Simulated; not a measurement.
## A scaling study of G0W0 on LaWN3 (R3m)

How does the cost of G0W0 grow with the cell? The test case is LaWN3 (R3m).

Program: an electronic-structure code. Level of theory: G0W0 on LDA, plane waves, PAW. Results are calculated unless marked as measured.

## (1) The starting structure

Symmetry: R3m, No. 160, trigonal system. The conventional cell has a = 5.703 Å, b = 5.703 Å, c = 7.063 Å, α = 90.00°, β = 90.00°, γ = 120.00°. Nearest to La lie 12 N at 2.59 to 3.17 Å. W has 6 N at 1.89 to 2.19 Å nearest. Nearest to N lie 2 W at 1.89 to 2.19 Å and 4 La at 2.59 to 3.17 Å. Farther neighbours and most contacts between anions are not listed.

Structure file:

```cif
data_structure
_symmetry_space_group_name_H-M 'R3m:H'
_symmetry_Int_Tables_number 160
_cell_length_a 5.7025
_cell_length_b 5.7025
_cell_length_c 7.0626
_cell_angle_alpha 90.000
_cell_angle_beta 90.000
_cell_angle_gamma 120.000
_cell_volume 198.90
loop_
_atom_site_label
_atom_site_type_symbol
_atom_site_symmetry_multiplicity
_atom_site_Wyckoff_symbol
_atom_site_fract_x
_atom_site_fract_y
_atom_site_fract_z
_atom_site_occupancy
La1 La 3 a 0.33333 0.66667 0.71208 1
W1 W 3 a 0.33333 0.66667 0.21748 1
N1 N 9 b 0.99399 0.49700 0.09293 1
```

The cell and positions are those that the Materials Project relaxed with its own functionals (PBE, PBE+U or r2SCAN), kept fixed. Spin-orbit coupling is left out unless a step names it. The default PAW set here is soft_2. Its files were made with PBE.

## (2) 5 atoms (1×1×1 cells), 4×4×4 mesh

G0W0 replaces the xc potential by the self-energy, built once from these orbitals. Only a window of levels is corrected, while the sums run over the empty bands that the input names.

File input.yaml:

```yaml
crystal:
  lattice:
    - [2.8512741727, 1.6461839111, 2.3542080609]
    - [-2.8512741727, 1.6461839111, 2.3542080609]
    - [0.0, -3.2923678223, 2.3542080609]
  atoms:
    - { symbol: La, position: [0.045418, 0.045418, 0.045418] }
    - { symbol: W, position: [0.550814, 0.550814, 0.550814] }
    - { symbol: "N", position: [0.086918, 0.59593, 0.59593] }
    - { symbol: "N", position: [0.59593, 0.59593, 0.086918] }
    - { symbol: "N", position: [0.59593, 0.086918, 0.59593] }
kpoints:
  mp_grid: { grid: [4, 4, 4] }
hamiltonian:
  xc: lda
scf:
  occupations: { method: fixed }
gw:
  n_empty_bands: 69
  ecut_chi: 60.0
  qp_bands: [v1, c1]
  qp_kpoints: band_edges
  screening: { model: contour_deformation }
```

Run with:

```console
$ dft run input.yaml --threads 16 --pin off --max-ram 36864MiB --backend cpu --events-out ev --progress --plain --runs-dir out
```

Numbers of over 12 decimals in the logs are rounded to 6 here.

The log of the run:

```text
Engine: dft, aarch64-unknown-linux-gnu
Pseudopotentials: kind: paw
Pseudopotential: La, paw, valence charge 11, recommended cutoff 420 eV (normal), La.paw
Pseudopotential: W, paw, valence charge 14, recommended cutoff 420 eV (normal), W.paw
Pseudopotential: N, paw, valence charge 5, recommended cutoff 420 eV (normal), N.paw
Functional definition: SPW92
  exchange = slater_x
  correlation = pw_c
Crystal: 5 atoms, lattice volume = 66.300 Å³
Basis set: ecut = 420 eV, 1321 PW (Γ)
Bands: 25, of which v1, the nominal top of the filled ones, is band 20 counted from 1 (19 counted from 0)
Symmetry: 6 space group operations
Space group: R3m (ITA 160), of the structure as read, at distance tolerance 4.0e-5 Å
k-points: 13 of 64 (time reversal used)
Non-local potential: La, projectors of the file, l = 0: 3, l = 1: 2, l = 2: 2, l = 3: 3
Non-local potential: W, projectors of the file, l = 0: 3, l = 1: 2, l = 2: 2, l = 3: 1
Non-local potential: N, projectors of the file, l = 0: 2, l = 1: 2, l = 2: 1
PAW form: soft (Blöchl's): semilocal exchange-correlation on the pseudo side does not see the compensation charge
PAW frozen core: La, regenerated for the run's functional, and the local potential with it (the file was generated under x = pbe(κ = 0.804, μ = 0.219515), c = pbe(β = 0.066725))
PAW frozen core: W, regenerated for the run's functional, and the local potential with it (the file was generated under x = pbe(κ = 0.804, μ = 0.219515), c = pbe(β = 0.066725))
PAW frozen core: N, regenerated for the run's functional, and the local potential with it (the file was generated under x = pbe(κ = 0.804, μ = 0.219515), c = pbe(β = 0.066725))
PAW one-centre angular grid: La, 590 points (default); XC on 64 Gauss nodes
PAW one-centre angular grid: W, 590 points (default); XC on 64 Gauss nodes
PAW one-centre angular grid: N, 110 points (default); XC on 64 Gauss nodes
Initial density: superposition of atomic densities (neutral atoms: chi_scale 0, normalization atom), corrected by the library's trained network
Initial wavefunctions: pseudopotential atomic-orbital guess
Functional: x = slater, c = lda
SCF iter   1: F=—  HF=-17333.270742 eV  |F-HF|=—  |Δ(HF+E_count)|=         —  Δρ=9.35e-3  dr2=5.64e-2  ethr=1.77e-3  ⟨swp⟩=3.8  Hψ=1195  notcnv=0  defer=23
preconditioner: auto → Resta (q_TF=auto, 2.508 Å⁻¹)  ε∞=7.1  [insulator: Δε(μ)=0.849 eV  Ē_g=10.149 eV  n_scr=18 (ndim 8)  ℏωp=25.0 eV  f_vac=0.000  ε∞_Penn≈7.1]
SCF iter   2: F=—  HF=-17333.261049 eV  |F-HF|=—  |Δ(HF+E_count)|=   9.69e-3  Δρ=3.93e-3  dr2=6.06e-3  ethr=1.41e-4  ⟨swp⟩=2.2  Hψ=624  notcnv=0  defer=34
SCF iter   3: F=—  HF=-17333.260013 eV  |F-HF|=—  |Δ(HF+E_count)|=   1.04e-3  Δρ=2.05e-3  dr2=1.52e-3  ethr=1.51e-5  ⟨swp⟩=2.0  Hψ=498  notcnv=0  defer=39
SCF iter   4: F=—  HF=-17333.259745 eV  |F-HF|=—  |Δ(HF+E_count)|=   2.68e-4  Δρ=5.88e-4  dr2=1.55e-4  ethr=3.81e-6  ⟨swp⟩=2.4  Hψ=479  notcnv=0  defer=35
SCF iter   5: F=—  HF=-17333.259717 eV  |F-HF|=—  |Δ(HF+E_count)|=   2.82e-5  Δρ=8.83e-5  dr2=5.65e-6  ethr=3.88e-7  ⟨swp⟩=2.2  Hψ=455  notcnv=0  defer=38
SCF iter   6: F=—  HF=-17333.259716 eV  |F-HF|=—  |Δ(HF+E_count)|=   4.42e-7  Δρ=1.14e-5  dr2=1.18e-7  ethr=1.41e-8  ⟨swp⟩=2.3  Hψ=537  notcnv=0  defer=14
SCF iter   7: F=-17333.259716 eV  HF=-17333.259716 eV  |F-HF|=2.18e-11  |Δ(HF+E_count)|=   1.11e-9  Δρ=1.98e-6  dr2=2.00e-9  ethr=2.50e-10  ⟨swp⟩=8.8  Hψ=1142  notcnv=0
SCF 1 converged in 7 iterations: F = -17333.259716 eV  dr2 = 2.00e-9
[...]
NSCF: frozen V_eff on 13 k-points
G₀W₀ screening: q 1/13
[... further progress lines ...]
NSCF: frozen V_eff on 1 k-points
NSCF: frozen V_eff on 1 k-points
[...]
SCF converged after 7 iterations
Free energy (F): -17333.259716 eV
Harris-Foulkes:  -17333.259716 eV  (|F-HF|=2.18e-11)
Internal energy: -17333.259716 eV  (E = F + TS)
E sigma→0 (E₀):  -17333.259716 eV
Fermi energy:    13.778886 eV
--- Per-component energies (eV) ---
  E_band       = -130.673781
  E_kinetic    = 1026.485338
  E_local      = -1752.287782  (includes V_loc(G=0)·N_el)
  E_nonlocal   = 245.708076
  E_hartree    = 609.139083
  E_xc         = -580.297670
  E_vxc        = -612.306721  (∫ρ·V_xc dr)
  E_paw        = -13906.975640  (= ΣΔE_a)
  E_vpaw       = -256.550479  (= ΣTr[D̂ρ^β])
  E_aug_tail   = 0.000213  (compensation charges beyond the density's cutoff)
  E_ewald      = -2975.877336
  E_core_change = 0.846001  (= ΣΔE_core)
  E_smearing   = -0.000000  (= −TS)
  E_closure    = 0.000000  (closes the sum)
  Σ components = -17333.259716   (vs F -17333.259716, Δ=0.00e0)
--- Band table (eV; the first three rows and the last of 13) ---
  k-point 0: bands = [... 16 lower, 11.7165, 12.1707, 12.4518, 12.4518, 14.6706, 14.6706, 15.4695, 15.8801, ... 1 higher]
  k-point 1: bands = [... 16 lower, 11.2779, 11.3265, 12.1933, 12.7456, 14.6931, 15.4305, 15.7048, 16.3192, ... 1 higher]
  k-point 2: bands = [... 16 lower, 10.6023, 11.2640, 11.3584, 12.7636, 15.0910, 16.0904, 16.4866, 16.4888, ... 1 higher]
  k-point 12: bands = [... 16 lower, 9.2487, 13.4626, 13.4626, 13.7789, 16.4657, 16.4657, 16.4743, 16.7800, ... 1 higher]
--- G₀W₀: contour deformation, 7 samples at zero and on the imaginary axis and 1 off it, 64 q-points, 69 empty bands' worth ---
  eigenvalues of the whole cell's RPA ε∞ on this k-mesh (on a slab, of 1 + 4πα/V) = 9.7101, 12.3991, 12.3991; static W/v taken at q = 0 is 0.087615
  bands read: the sum over 89 bands ends inside a degenerate multiplet in 1 slot, whose members it reads at an even weight; the widest, k=12: bands 89 to 90 (counted from 1) at 1/2 each
  gw.qp_kpoints: band_edges: 13 of 13 stored k-points solved, in 2 passes; an edge of the gap read off the rows below is read off those points alone
  `?` marks the rows in doubt; gw_qp.tsv's column doubts and the gw_qp event give each row's grounds
    ik  band        ε_KS         Σx   Σc(E_QP)       V_xc       Z   E_QP_lin       E_QP  E_QP is
     0    20     12.4518   -21.2678     2.6792   -19.2932  0.7462    13.1490    13.1564  root
     0    21     14.6706   -15.0385    -2.8842   -19.1634  0.7678    15.9321    15.9114  root
     1    20     12.7456   -22.0565     3.2377   -19.4893  0.7458    13.4096    13.4160  root
     1    21     14.6931   -14.7228    -3.4855   -19.5394  0.7692    16.0513    16.0242  root
     2    20     12.7636   -22.3721     3.4263   -19.5976  0.7466    13.4093    13.4155  root
     2    21     15.0910   -15.2269    -3.3077   -19.8522  0.7634    16.4395    16.4086  root
     3    20     12.7599   -20.7315     3.1585   -18.1761  0.7379    13.3571    13.3631  root
     3    21     15.3578   -13.4281    -4.3534   -19.0727  0.7705    16.6830    16.6491  root
     4    20     12.7433   -20.0175     2.9773   -17.6172  0.7378    13.3148    13.3204  root
     4    21     15.5597   -15.4508    -4.3036   -21.3170  0.7559    17.1835    17.1223  root
     5    20     12.7236   -20.5013     3.0620   -18.0193  0.7382    13.2980    13.3036  root
     5    21     15.0504   -14.4828    -3.5935   -19.3151  0.7710    16.3144    16.2891  root
     6    20     13.5871   -20.2082     2.8082   -18.0965  0.7421    14.2776    14.2836  root
     6    21     16.3922   -14.7528    -6.2621   -22.9845  0.7320    18.5250    18.3618  root ?
     7    20     12.8933   -19.9232     2.7329   -17.9144  0.7370    13.6097    13.6174  root
     7    21     15.6606   -13.5521    -4.7102   -19.7808  0.7621    17.2358    17.1791  root
     8    20     12.7229   -19.5175     2.7623   -17.3763  0.7383    13.3379    13.3441  root
     8    21     16.0463   -15.9511    -5.9022   -23.9466  0.7326    18.3043    18.1396  root ?
     9    20     12.6854   -20.2000     2.9894   -17.8002  0.7382    13.2693    13.2750  root
     9    21     15.1535   -14.5748    -4.2082   -20.1931  0.7694    16.6025    16.5637  root
    10    20     13.5815   -20.3394     2.7320   -18.3717  0.7413    14.3387    14.3457  root
    10    21     16.3619   -17.3873    -8.0163   -28.1278  0.7015    19.5180    19.0862  root ?
    11    20     12.7782   -19.9129     3.0381   -17.4326  0.7376    13.3307    13.3360  root
    11    21     15.6584   -15.8267    -4.9811   -22.6308  0.7503    17.5839    17.4814  root ?
    12    20     13.7789   -20.4526     2.6043   -18.6922  0.7414    14.6151    14.6228  root
    12    21     16.4657   -19.0338    -9.9291   -32.1553  0.6769    20.4297    19.6581  root ?
```

Elapsed: 4.2 s, on 16 threads of Arm Neoverse V2, shared host; peak memory 0.79 GiB; 43 s of CPU time.

In the SCF lines HF is the Harris–Foulkes energy and dr2 the Hartree energy of the density residual, in eV; the loop may stop once dr2 is under the threshold and the program's other checks hold. Hψ counts applications of the Hamiltonian.

Numbers from this step:

* bands summed: 89
* RPA ε∞ on this mesh (eigenvalues): 9.710, 12.40, 12.40
* plane waves in the screening matrix: 81
* q-points in the mesh: 64
* G0W0 gap on the mesh: 1.289 eV
* k of the valence top: -0.5, -0.5, -0.5
* k of the conduction bottom: 0, 0, 0
* starting gap on the mesh: 0.8917 eV
* Z at the valence top: 0.7414
* Z at the conduction bottom: 0.7678
* least direct G0W0 gap on the computed points: 2.608 eV

The gap on the mesh goes from 0.89 eV to 1.29 eV, a correction of +0.40 eV. Between the two edge states, bare exchange in place of the xc potential would open the gap by 5.89 eV, and correlation takes back 5.49 eV.

## (3) No symmetry, 4×4×4 mesh

Edit input.yaml of step 2 so:

```diff
@@ -11,2 +11,3 @@
     - { symbol: "N", position: [0.59593, 0.086918, 0.59593] }
+  symmetry: { detect: false }
 kpoints:
```

The log of the run:

```text
[...]
Crystal: 5 atoms, lattice volume = 66.300 Å³
Basis set: ecut = 420 eV, 1321 PW (Γ)
Bands: 25, of which v1, the nominal top of the filled ones, is band 20 counted from 1 (19 counted from 0)
Symmetry: 1 space group operations
k-points: 36 of 64 (time reversal used)
[...]
33    21     16.3922   -14.7528    -6.2622   -22.9847  0.7320    18.5250    18.3618  root ?
    34    20     13.5815   -20.3394     2.7319   -18.3717  0.7413    14.3388    14.3458  root
    34    21     16.3619   -17.3874    -8.0163   -28.1279  0.7015    19.5180    19.0862  root ?
    35    20     13.7789   -20.4526     2.6043   -18.6922  0.7414    14.6151    14.6228  root
    35    21     16.4657   -19.0338    -9.9291   -32.1553  0.6769    20.4297    19.6580  root ?
[key lines of the parts left out:]
SCF converged after 7 iterations
Free energy (F): -17333.259716 eV
Fermi energy:    13.778887 eV
```

Wall time 16 s (16 threads); peak memory 0.99 GiB; 2.9 min of CPU time.

This step gave:

```yaml
bands_summed: 89
rpa_eps_infinity_on_this_mesh_eigenvalues: 9.710, 12.40, 12.40
plane_waves_in_the_screening_matrix: 81
g0w0_gap_on_the_mesh: 1.289 eV
k_of_the_valence_top: -0.5, -0.5, -0.5
k_of_the_conduction_bottom: 0, 0, 0
starting_gap_on_the_mesh: 0.8917 eV
least_direct_g0w0_gap_on_the_computed_points: 2.608 eV
```

Against the run with 4×4×4 mesh, 69 empty bands, screening to 60 eV, the gap moves by +0.000 eV.

## (4) 1 thread, 4×4×4 mesh

Edit input.yaml of step 3 so:

```diff
@@ -11,3 +11,2 @@
     - { symbol: "N", position: [0.59593, 0.086918, 0.59593] }
-  symmetry: { detect: false }
 kpoints:
```

Run with:

```console
$ dft run input.yaml --threads 1 --pin off --max-ram 36864MiB --backend cpu --events-out ev --progress --plain --runs-dir out
```

The log of the run:

```text
[...]
Crystal: 5 atoms, lattice volume = 66.300 Å³
Basis set: ecut = 420 eV, 1321 PW (Γ)
Bands: 25, of which v1, the nominal top of the filled ones, is band 20 counted from 1 (19 counted from 0)
Symmetry: 6 space group operations
[...]
k-points: 13 of 64 (time reversal used)
[...]
10    21     16.3619   -17.3873    -8.0163   -28.1278  0.7015    19.5180    19.0862  root ?
    11    20     12.7782   -19.9129     3.0381   -17.4326  0.7376    13.3307    13.3360  root
    11    21     15.6584   -15.8267    -4.9811   -22.6308  0.7503    17.5839    17.4814  root ?
    12    20     13.7789   -20.4526     2.6043   -18.6922  0.7414    14.6151    14.6228  root
    12    21     16.4657   -19.0338    -9.9291   -32.1553  0.6769    20.4297    19.6581  root ?
[key lines of the parts left out:]
SCF converged after 7 iterations
Free energy (F): -17333.259716 eV
Fermi energy:    13.778886 eV
```

Elapsed: 29 s, on 1 thread; peak memory 0.34 GiB.

(Unchanged from step 3.)

Against the run with 4×4×4 mesh, 69 empty bands, screening to 60 eV, the gap moves by +0.000 eV.

## (5) 2 threads, 4×4×4 mesh

input.yaml is that of step 4.

Run with:

```console
$ dft run input.yaml --threads 2 --pin off --max-ram 36864MiB --backend cpu --events-out ev --progress --plain --runs-dir out
```

The log of the run:

```text
[...]
Crystal: 5 atoms, lattice volume = 66.300 Å³
Basis set: ecut = 420 eV, 1321 PW (Γ)
Bands: 25, of which v1, the nominal top of the filled ones, is band 20 counted from 1 (19 counted from 0)
Symmetry: 6 space group operations
[...]
k-points: 13 of 64 (time reversal used)
[...]
10    21     16.3619   -17.3873    -8.0163   -28.1278  0.7015    19.5180    19.0862  root ?
    11    20     12.7782   -19.9129     3.0381   -17.4326  0.7376    13.3307    13.3360  root
    11    21     15.6584   -15.8267    -4.9811   -22.6308  0.7503    17.5839    17.4814  root ?
    12    20     13.7789   -20.4526     2.6043   -18.6922  0.7414    14.6151    14.6228  root
    12    21     16.4657   -19.0338    -9.9291   -32.1553  0.6769    20.4297    19.6581  root ?
[key lines of the parts left out:]
SCF converged after 7 iterations
Free energy (F): -17333.259716 eV
Fermi energy:    13.778886 eV
```

The job ended after 16 s (2 threads; peak memory 0.37 GiB; 29 s of CPU time).

This step gave:

* bands summed: 89
* RPA ε∞ on this mesh (eigenvalues): 9.710, 12.40, 12.40
* plane waves in the screening matrix: 81
* G0W0 gap on the mesh: 1.289 eV
* k of the valence top: -0.5, -0.5, -0.5
* k of the conduction bottom: 0, 0, 0
* starting gap on the mesh: 0.8917 eV
* least direct G0W0 gap on the computed points: 2.608 eV

Against the run with 4×4×4 mesh, 69 empty bands, screening to 60 eV, the gap moves by +0.000 eV.

## (6) 4 threads, 4×4×4 mesh

input.yaml is that of step 5.

Run with:

```console
$ dft run input.yaml --threads 4 --pin off --max-ram 36864MiB --backend cpu --events-out ev --progress --plain --runs-dir out
```

The log of the run:

```text
[...]
Crystal: 5 atoms, lattice volume = 66.300 Å³
Basis set: ecut = 420 eV, 1321 PW (Γ)
Bands: 25, of which v1, the nominal top of the filled ones, is band 20 counted from 1 (19 counted from 0)
Symmetry: 6 space group operations
[...]
k-points: 13 of 64 (time reversal used)
[...]
10    21     16.3619   -17.3873    -8.0163   -28.1278  0.7015    19.5180    19.0862  root ?
    11    20     12.7782   -19.9129     3.0381   -17.4326  0.7376    13.3307    13.3360  root
    11    21     15.6584   -15.8267    -4.9811   -22.6308  0.7503    17.5839    17.4814  root ?
    12    20     13.7789   -20.4526     2.6043   -18.6922  0.7414    14.6151    14.6228  root
    12    21     16.4657   -19.0338    -9.9291   -32.1553  0.6769    20.4297    19.6581  root ?
[key lines of the parts left out:]
SCF converged after 7 iterations
Free energy (F): -17333.259716 eV
Fermi energy:    13.778886 eV
```

Run time: 9.1 s. Hardware: 4 threads; peak memory 0.46 GiB.

(Unchanged from step 3.)

Against the run with 4×4×4 mesh, 69 empty bands, screening to 60 eV, the gap moves by +0.000 eV.

## (7) 8 threads, 4×4×4 mesh

input.yaml is that of step 6.

Run with:

```console
$ dft run input.yaml --threads 8 --pin off --max-ram 36864MiB --backend cpu --events-out ev --progress --plain --runs-dir out
```

The log of the run:

```text
[...]
Crystal: 5 atoms, lattice volume = 66.300 Å³
Basis set: ecut = 420 eV, 1321 PW (Γ)
Bands: 25, of which v1, the nominal top of the filled ones, is band 20 counted from 1 (19 counted from 0)
Symmetry: 6 space group operations
[...]
k-points: 13 of 64 (time reversal used)
[...]
10    21     16.3619   -17.3873    -8.0163   -28.1278  0.7015    19.5180    19.0862  root ?
    11    20     12.7782   -19.9129     3.0381   -17.4326  0.7376    13.3307    13.3360  root
    11    21     15.6584   -15.8267    -4.9811   -22.6308  0.7503    17.5839    17.4814  root ?
    12    20     13.7789   -20.4526     2.6043   -18.6922  0.7414    14.6151    14.6228  root
    12    21     16.4657   -19.0338    -9.9291   -32.1553  0.6769    20.4297    19.6581  root ?
[key lines of the parts left out:]
SCF converged after 7 iterations
Free energy (F): -17333.259716 eV
Fermi energy:    13.778886 eV
```

It took 5.9 s on 8 threads; peak memory 0.61 GiB; 34 s of CPU time.

(Unchanged from step 3.)

Against the run with 4×4×4 mesh, 69 empty bands, screening to 60 eV, the gap moves by +0.000 eV.

[end of part 1 of 2]

[Paths, hosts, dates, memory and timing lines, banners, echoed tables and standing remarks are left out of the program output.]

[Logs are printed without paths, hosts, clocks, repeated set-up lines and the standing remarks that a program may print on its own settings, such as how far it seeks lower states.]

[Runs of the session that timed out or met a known fault of the program may be left out.]

[Cells called generated may have been cut or substituted from an entry of the Crystallography Open Database or the Materials Project.]

[Hosts, paths, dates, database ids (printed as entryN), source tags and the programs' standing remarks are cut or masked in the printed files.]
